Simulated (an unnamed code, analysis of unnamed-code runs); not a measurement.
**Preparing Li9S3N (Pm-3m) as a host crystal**

Aim: the runs on the perfect crystal Li9S3N (Pm-3m) that a defect calculation needs first.

Calculated with the unnamed code; plane-wave PAW DFT, PBEsol; single point of the host's primitive cell on a dense mesh, in the first sound run; inputs show where later runs differ.

## (1) The starting structure

It takes space group Pm-3m (No. 221, cubic). The conventional cell has a = 5.455 Å, b = 5.455 Å, c = 5.455 Å, α = 90.00°, β = 90.00°, γ = 90.00°. Li has 1 N at 2.05 Å and 3 Li at 2.37 Å and 3 S at 2.48 Å nearest. Nearest to Li lie 8 Li at 2.67 Å and 6 S at 2.73 Å. Nearest to S lie 10 Li at 2.48 to 2.73 Å. N has 8 Li at 2.05 Å nearest. Farther neighbours and most contacts between anions are not listed.

## (2) Primitive cell on a dense mesh

A dense mesh gives the host's converged energy, against which the supercell's sampling is tested.

Input file dense/input.yaml:

```yaml
crystal:
  lattice:
    - [5.4547280184, 0.0, 0.0]
    - [0.0, 5.4547280184, 0.0]
    - [0.0, 0.0, 5.4547280184]
  atoms:
    - { symbol: Li, position: [0.7830372633, 0.2169627367, 0.7830372633] }
    - { symbol: Li, position: [0.2169627367, 0.2169627367, 0.2169627367] }
    - { symbol: Li, position: [0.7830372633, 0.7830372633, 0.7830372633] }
    - { symbol: Li, position: [0.2169627367, 0.7830372633, 0.2169627367] }
    - { symbol: Li, position: [0.7830372633, 0.2169627367, 0.2169627367] }
    - { symbol: Li, position: [0.7830372633, 0.7830372633, 0.2169627367] }
    - { symbol: Li, position: [0.5, 0.5, 0.5] }
    - { symbol: Li, position: [0.2169627367, 0.7830372633, 0.7830372633] }
    - { symbol: Li, position: [0.2169627367, 0.2169627367, 0.7830372633] }
    - { symbol: S, position: [0.5, 0.5, 0.0] }
    - { symbol: S, position: [0.0, 0.5, 0.5] }
    - { symbol: S, position: [0.5, 0.0, 0.5] }
    - { symbol: "N", position: [0.0, 0.0, 0.0] }
basis:
  ecutwfc: 520
  xc_grid: 2
hamiltonian:
  xc: pbesol
kpoints:
  mp_grid: { grid: [5, 5, 5] }
scf:
  occupations: { method: fermi_dirac, width: 0.01 }
  max_iter: 80
```

On the command line:

```console
dft run input.yaml --threads 4 --pin off --max-ram 7536MiB --backend cpu --events-out ev --progress --plain --runs-dir out
```

Numbers of over 12 decimals in the logs are rounded to 6 here.

What it wrote:

```text
Engine: dft, x86_64-unknown-linux-gnu
Pseudopotentials: kind: paw
Pseudopotential: Li, paw, valence charge 3, recommended cutoff 420 eV (normal), Li.paw
Pseudopotential: S, paw, valence charge 6, recommended cutoff 420 eV (normal), S.paw
Pseudopotential: N, paw, valence charge 5, recommended cutoff 420 eV (normal), N.paw
Functional definition: PBEsol
  exchange = pbesol_x
  correlation = pbesol_c
Crystal: 13 atoms, lattice volume = 162.300 Å³
Basis set: ecut = 520 eV, 4385 PW (Γ), exchange–correlation on 90×90×90 points (8 copies of the dense FFT grid, shifted against one another)
Bands: 38, of which v1, the nominal top of the filled ones, is band 25 counted from 1 (24 counted from 0)
Symmetry: 48 space group operations
Space group: Pm-3m (ITA 221), of the structure as read, at distance tolerance 5.5e-5 Å
k-points: 10 of 125
Non-local potential: Li, projectors of the file, l = 0: 3, l = 1: 2, l = 2: 1
Non-local potential: S, projectors of the file, l = 0: 2, l = 1: 2, l = 2: 2
Non-local potential: N, projectors of the file, l = 0: 2, l = 1: 2, l = 2: 1
PAW form: soft (Blöchl's): semilocal exchange-correlation on the pseudo side does not see the compensation charge
PAW frozen core: S, regenerated for the run's functional, and the local potential with it (the file was generated under x = pbe(κ = 0.804, μ = 0.219515), c = pbe(β = 0.066725))
PAW frozen core: N, regenerated for the run's functional, and the local potential with it (the file was generated under x = pbe(κ = 0.804, μ = 0.219515), c = pbe(β = 0.066725))
PAW one-centre angular grid: Li, 110 points (default); XC on 64 Gauss nodes
PAW one-centre angular grid: S, 110 points (default); XC on 64 Gauss nodes
PAW one-centre angular grid: N, 110 points (default); XC on 64 Gauss nodes
Initial density: superposition of atomic densities (neutral atoms: chi_scale 0, normalization atom), corrected by the library's trained network
Initial wavefunctions: pseudopotential atomic-orbital guess
Functional: x = pbesol(κ = 0.804, μ = 0.123457), c = pbesol(β = 0.046)
SCF iter   1: F=—  HF=-4874.033693 eV  |F-HF|=—  |Δ(HF+E_count)|=         —  Δρ=5.71e-3  dr2=7.15e-2  ethr=1.77e-3  ⟨swp⟩=8.7  Hψ=2128  notcnv=0  defer=6
preconditioner: auto → Resta (q_TF=auto, 2.242 Å⁻¹)  ε∞=3.5  [insulator: Δε(μ)=2.256 eV  Ē_g=10.340 eV  σ=0.010 eV  W_gap=1.00  n_scr=26 (ndim 8)  ℏωp=16.5 eV  f_vac=0.000  D(μ)=0.00/eV (n_scr^D=0)  ε∞_Penn≈3.5]
SCF iter   2: F=—  HF=-4874.014584 eV  |F-HF|=—  |Δ(HF+E_count)|=   1.91e-2  Δρ=2.19e-3  dr2=1.20e-2  ethr=1.43e-4  ⟨swp⟩=2.0  Hψ=530  notcnv=0  defer=73
SCF iter   3: F=—  HF=-4874.010861 eV  |F-HF|=—  |Δ(HF+E_count)|=   3.72e-3  Δρ=4.31e-4  dr2=4.92e-4  ethr=2.41e-5  ⟨swp⟩=2.0  Hψ=464  notcnv=0  defer=13
automatic band count: iteration 3 solves 31 bands in place of 38: the levels show a gap, and the empty bands left out lie too high to hold charge; the band table lists the bands solved (type scf.n_extra_bands for more)
SCF iter   4: F=—  HF=-4874.010760 eV  |F-HF|=—  |Δ(HF+E_count)|=   1.01e-4  Δρ=8.13e-5  dr2=2.08e-5  ethr=9.84e-7  ⟨swp⟩=2.1  Hψ=453  notcnv=0  defer=13
SCF iter   5: F=—  HF=-4874.010729 eV  |F-HF|=—  |Δ(HF+E_count)|=   3.13e-5  Δρ=1.65e-5  dr2=6.03e-7  ethr=4.17e-8  ⟨swp⟩=2.0  Hψ=517  notcnv=0  defer=13
SCF iter   6: F=-4874.010729 eV  HF=-4874.010729 eV  |F-HF|=4.82e-10  |Δ(HF+E_count)|=   2.28e-8  Δρ=2.35e-6  dr2=7.18e-9  ethr=3.25e-10  ⟨swp⟩=3.0  Hψ=682  notcnv=0
SCF 1 converged in 6 iterations: F = -4874.010729 eV  dr2 = 7.18e-9
  greatest PAW one-centre occupation: 1.000 electrons in one spin orbital (limit 2), on the Li atom at site 8 (counted from 0), in its partial waves of l = 0
SCF converged after 6 iterations
Free energy (F): -4874.010729 eV
Harris-Foulkes:  -4874.010729 eV  (|F-HF|=4.82e-10)
Internal energy: -4874.010729 eV  (E = F + TS)
E sigma→0 (E₀):  -4874.010729 eV
Fermi energy:    4.869777 eV
--- Per-component energies (eV) ---
  E_band       = -743.204259
  E_kinetic    = 656.682141
  E_local      = -1589.639192  (includes V_loc(G=0)·N_el)
  E_nonlocal   = -166.742119
  E_hartree    = 483.326731
  E_xc         = -450.096587
  E_vxc        = -471.007376  (∫ρ·V_xc dr)
  E_paw        = -2051.417887  (= ΣΔE_a)
  E_vpaw       = -139.151690  (= ΣTr[D̂ρ^β])
  E_aug_tail   = -0.000997  (compensation charges beyond the density's cutoff)
  E_ewald      = -1756.336767
  E_core_change = 0.213947  (= ΣΔE_core)
  E_smearing   = -0.000000  (= −TS)
  E_closure    = 0.000000  (closes the sum)
  Σ components = -4874.010729   (vs F -4874.010729, Δ=0.00e0)
```

Run time: 1.9 s. Hardware: 4 threads of Intel Xeon Platinum 8488C (Sapphire Rapids), shared host; peak memory 0.65 GiB; 4 s of CPU time.

In the SCF lines HF is the Harris–Foulkes energy and dr2 the Hartree energy of the density residual, in eV; the loop may stop once dr2 is under the threshold and the program's other checks hold. Hψ counts applications of the Hamiltonian.

## (3) Self-consistent run

This step: plane-wave PAW DFT, PBEsol; single point of the defect-free supercell, a test of its k-points (unnamed code).

System of this step: Li9S3N (Pm-3m). The cell holds 78 atoms: 54 Li, 18 S and 6 N. Cell: a = 12.197 Å, b = 7.714 Å, c = 10.909 Å, α = 90.0°, β = 90.0°, γ = 108.4°.

Input file pristine.sampling/input.yaml:

```yaml
crystal:
  lattice:
    - [10.9094560367, 5.4547280184, 0.0]
    - [-5.4547280184, 5.4547280184, 0.0]
    - [0.0, 0.0, 10.9094560367]
  atoms:
    - { symbol: Li, position: [0.0, 0.2169627367, 0.3915186316] }
    - { symbol: Li, position: [0.3333333333, 0.8836294034, 0.3915186316] }
    - { symbol: Li, position: [0.6666666667, 0.55029607, 0.3915186316] }
    - { symbol: Li, position: [0.1446418244, 0.0723209122, 0.1084813684] }
    - { symbol: Li, position: [0.4779751577, 0.7389875789, 0.1084813684] }
    - { symbol: Li, position: [0.8113084911, 0.4056542455, 0.1084813684] }
    - { symbol: Li, position: [0.1886915089, 0.5943457545, 0.3915186316] }
    - { symbol: Li, position: [0.5220248423, 0.2610124211, 0.3915186316] }
    - { symbol: Li, position: [0.8553581756, 0.9276790878, 0.3915186316] }
    - { symbol: Li, position: [0.0, 0.7830372633, 0.1084813684] }
    - { symbol: Li, position: [0.3333333333, 0.44970393, 0.1084813684] }
    - { symbol: Li, position: [0.6666666667, 0.1163705966, 0.1084813684] }
    - { symbol: Li, position: [0.0, 0.2169627367, 0.1084813684] }
    - { symbol: Li, position: [0.3333333333, 0.8836294034, 0.1084813684] }
    - { symbol: Li, position: [0.6666666667, 0.55029607, 0.1084813684] }
    - { symbol: Li, position: [0.1886915089, 0.5943457545, 0.1084813684] }
    - { symbol: Li, position: [0.5220248423, 0.2610124211, 0.1084813684] }
    - { symbol: Li, position: [0.8553581756, 0.9276790878, 0.1084813684] }
    - { symbol: Li, position: [0.0, 0.5, 0.25] }
    - { symbol: Li, position: [0.3333333333, 0.1666666667, 0.25] }
    - { symbol: Li, position: [0.6666666667, 0.8333333333, 0.25] }
    - { symbol: Li, position: [0.0, 0.7830372633, 0.3915186316] }
    - { symbol: Li, position: [0.3333333333, 0.44970393, 0.3915186316] }
    - { symbol: Li, position: [0.6666666667, 0.1163705966, 0.3915186316] }
    - { symbol: Li, position: [0.1446418244, 0.0723209122, 0.3915186316] }
    - { symbol: Li, position: [0.4779751577, 0.7389875789, 0.3915186316] }
    - { symbol: Li, position: [0.8113084911, 0.4056542455, 0.3915186316] }
    - { symbol: S, position: [0.0, 0.5, 0.0] }
    - { symbol: S, position: [0.3333333333, 0.1666666667, 0.0] }
    - { symbol: S, position: [0.6666666667, 0.8333333333, 0.0] }
    - { symbol: S, position: [0.1666666667, 0.3333333333, 0.25] }
    - { symbol: S, position: [0.5, 0.0, 0.25] }
    - { symbol: S, position: [0.8333333333, 0.6666666667, 0.25] }
    - { symbol: S, position: [0.1666666667, 0.8333333333, 0.25] }
    - { symbol: S, position: [0.5, 0.5, 0.25] }
    - { symbol: S, position: [0.8333333333, 0.1666666667, 0.25] }
    - { symbol: "N", position: [0.0, 0.0, 0.0] }
    - { symbol: "N", position: [0.3333333333, 0.6666666667, 0.0] }
    - { symbol: "N", position: [0.6666666667, 0.3333333333, 0.0] }
    - { symbol: Li, position: [0.0, 0.2169627367, 0.8915186316] }
    - { symbol: Li, position: [0.3333333333, 0.8836294034, 0.8915186316] }
    - { symbol: Li, position: [0.6666666667, 0.55029607, 0.8915186316] }
    - { symbol: Li, position: [0.1446418244, 0.0723209122, 0.6084813684] }
    - { symbol: Li, position: [0.4779751577, 0.7389875789, 0.6084813684] }
    - { symbol: Li, position: [0.8113084911, 0.4056542455, 0.6084813684] }
    - { symbol: Li, position: [0.1886915089, 0.5943457545, 0.8915186316] }
    - { symbol: Li, position: [0.5220248423, 0.2610124211, 0.8915186316] }
    - { symbol: Li, position: [0.8553581756, 0.9276790878, 0.8915186316] }
    - { symbol: Li, position: [0.0, 0.7830372633, 0.6084813684] }
    - { symbol: Li, position: [0.3333333333, 0.44970393, 0.6084813684] }
    - { symbol: Li, position: [0.6666666667, 0.1163705966, 0.6084813684] }
    - { symbol: Li, position: [0.0, 0.2169627367, 0.6084813684] }
    - { symbol: Li, position: [0.3333333333, 0.8836294034, 0.6084813684] }
    - { symbol: Li, position: [0.6666666667, 0.55029607, 0.6084813684] }
    - { symbol: Li, position: [0.1886915089, 0.5943457545, 0.6084813684] }
    - { symbol: Li, position: [0.5220248423, 0.2610124211, 0.6084813684] }
    - { symbol: Li, position: [0.8553581756, 0.9276790878, 0.6084813684] }
    - { symbol: Li, position: [0.0, 0.5, 0.75] }
    - { symbol: Li, position: [0.3333333333, 0.1666666667, 0.75] }
    - { symbol: Li, position: [0.6666666667, 0.8333333333, 0.75] }
    - { symbol: Li, position: [0.0, 0.7830372633, 0.8915186316] }
    - { symbol: Li, position: [0.3333333333, 0.44970393, 0.8915186316] }
    - { symbol: Li, position: [0.6666666667, 0.1163705966, 0.8915186316] }
    - { symbol: Li, position: [0.1446418244, 0.0723209122, 0.8915186316] }
    - { symbol: Li, position: [0.4779751577, 0.7389875789, 0.8915186316] }
    - { symbol: Li, position: [0.8113084911, 0.4056542455, 0.8915186316] }
    - { symbol: S, position: [0.0, 0.5, 0.5] }
    - { symbol: S, position: [0.3333333333, 0.1666666667, 0.5] }
    - { symbol: S, position: [0.6666666667, 0.8333333333, 0.5] }
    - { symbol: S, position: [0.1666666667, 0.3333333333, 0.75] }
    - { symbol: S, position: [0.5, 0.0, 0.75] }
    - { symbol: S, position: [0.8333333333, 0.6666666667, 0.75] }
    - { symbol: S, position: [0.1666666667, 0.8333333333, 0.75] }
    - { symbol: S, position: [0.5, 0.5, 0.75] }
    - { symbol: S, position: [0.8333333333, 0.1666666667, 0.75] }
    - { symbol: "N", position: [0.0, 0.0, 0.5] }
    - { symbol: "N", position: [0.3333333333, 0.6666666667, 0.5] }
    - { symbol: "N", position: [0.6666666667, 0.3333333333, 0.5] }
basis:
  ecutwfc: 520
  xc_grid: 2
hamiltonian:
  xc: pbesol
kpoints:
  mp_grid: { grid: [1, 1, 1] }
scf:
  occupations: { method: fermi_dirac, width: 0.01 }
  max_iter: 80
```

What it wrote:

```text
[...]
Crystal: 78 atoms, lattice volume = 973.802 Å³
Basis set: ecut = 520 eV, 26229 PW (Γ), exchange–correlation on 192×120×180 points (8 copies of the dense FFT grid, shifted against one another)
Bands: 228, of which v1, the nominal top of the filled ones, is band 150 counted from 1 (149 counted from 0)
Symmetry: 48 space group operations
[...]
k-points: 1
[...]
SCF iter   1: F=—  HF=-29241.155730 eV  |F-HF|=—  |Δ(HF+E_count)|=         —  Δρ=4.42e-3  dr2=1.76e-1  ethr=1.77e-3  ⟨swp⟩=7.0  Hψ=1137  notcnv=0  defer=29
[...]
SCF iter   6: F=-29241.085774 eV  HF=-29241.085774 eV  |F-HF|=8.30e-9  |Δ(HF+E_count)|=   1.08e-7  Δρ=2.29e-6  dr2=6.99e-8  ethr=3.25e-10  ⟨swp⟩=3.0  Hψ=366  notcnv=0
SCF 1 converged in 6 iterations: F = -29241.085774 eV  dr2 = 6.99e-8
[...]
SCF converged after 6 iterations
Free energy (F): -29241.085774 eV
[...]
Internal energy: -29241.085774 eV  (E = F + TS)
E sigma→0 (E₀):  -29241.085774 eV
Fermi energy:    4.911616 eV
[...]
```

The job ended after 2.7 s (4 threads; peak memory 1.3 GiB).

This step gave:

- energy over dense mesh: 0.03819 eV/atom

[end of part 1 of 3]

[Logs are printed without paths, hosts, clocks, repeated set-up lines and the standing remarks that a program may print on its own settings, such as how far it seeks lower states.]

[Hosts, paths, dates, database ids (printed as entryN), source tags and the programs' standing remarks are cut or masked in the printed files.]

[Runs of the host that timed out are not shown.]

[For some hosts the program warned that the k-mesh of the response run may be too coarse for force constants and the static dielectric constant; such warnings are not always shown.]
